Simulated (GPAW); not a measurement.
# The S K excitation threshold of SnS (Fm-3m) under uniform strain

For each volume the threshold was computed as E(hole) − E(ground) plus the lowest empty eigenvalue of the hole cell (GPAW, LDA, 8-atom cell, total energies on 3×3×3 k points, the eigenvalue on 4×4×4, hole spin-paired). The values are raw, 17 eV above the value with the free atom's term for the hole's spin taken off; only their change is used. The threshold is the spectrum's zero, where absorption may be weak, not the visible edge.

| volume | ln(V/V₀) | threshold (eV) |
| --- | --- | --- |
| V × 0.94 | -0.06188 | 2473.734 |
| V × 0.97 | -0.03046 | 2473.607 |
| V × 1 | +0.00000 | 2473.490 |
| V × 1.03 | +0.02956 | ? |
| V × 1.06 | +0.05827 | 2473.291 |

Q: Fit a straight line in ln(V/V₀), give its slope, and predict the threshold at V × 1.03.

The means of the given rows are x̄ = -0.00852 and Ē = 2473.530 eV. Σ(x − x̄)(E − Ē) = -0.02888 and Σ(x − x̄)² = 0.007862, so the slope is -3.67 eV, and the line passes the given rows within 0.009 eV. At x = +0.02956 it gives 2473.530 + (-3.67) × (+0.03808) = 2473.391 eV. The run gives 2473.385 eV, a miss of +0.006 eV over a total move of -0.443 eV. The slope is the clamped-ion volume deformation potential of the lowest empty level of the hole cell on this mesh (the hole may pull it below the band edge) against the S 1s level, with the hole's relaxation included: the threshold falls by 0.037 eV for 1 % of expansion. The charged cell's image error also scales with the cell's size and isn't taken out.

Measured cost of this study's runs, whether or not they are used above (GPAW, LDA, SnS, cutoff 430 eV), all on 4 MPI ranks of Arm Neoverse V1, shared host:

| run | atoms | k-mesh | spectrum's k-mesh | empty bands | core hole | wall time |
| --- | --- | --- | --- | --- | --- | --- |
| SCF | 2 | 7×7×7 | – | – | – | 3.5 s |
| core-level spectrum | 8 | 3×3×3 | 4×4×4 | 119 | FCH | 41 s |
| core-level spectrum | 8 | 3×3×3 | 4×4×4 | 112 | FCH | 39 s |
| core-level spectrum | 8 | 3×3×3 | 4×4×4 | 115 | FCH | 40 s |
| core-level spectrum | 8 | 3×3×3 | 4×4×4 | 122 | FCH | 45 s |
| core-level spectrum | 8 | 3×3×3 | 4×4×4 | 126 | FCH | 47 s |

[Hosts, paths, dates, database ids (printed as entryN), source tags and the programs' standing remarks are cut or masked in the printed files.]

[Lists of maxima count a maximum above −3 eV only where it reaches 4 % of the highest in the window and stands out from its surroundings by 2 % of it (1.5 % where it reaches 55 %); shoulders and weaker maxima are passed over, and of the rest the first, up to two pre-edge ones and the few strongest are named.]
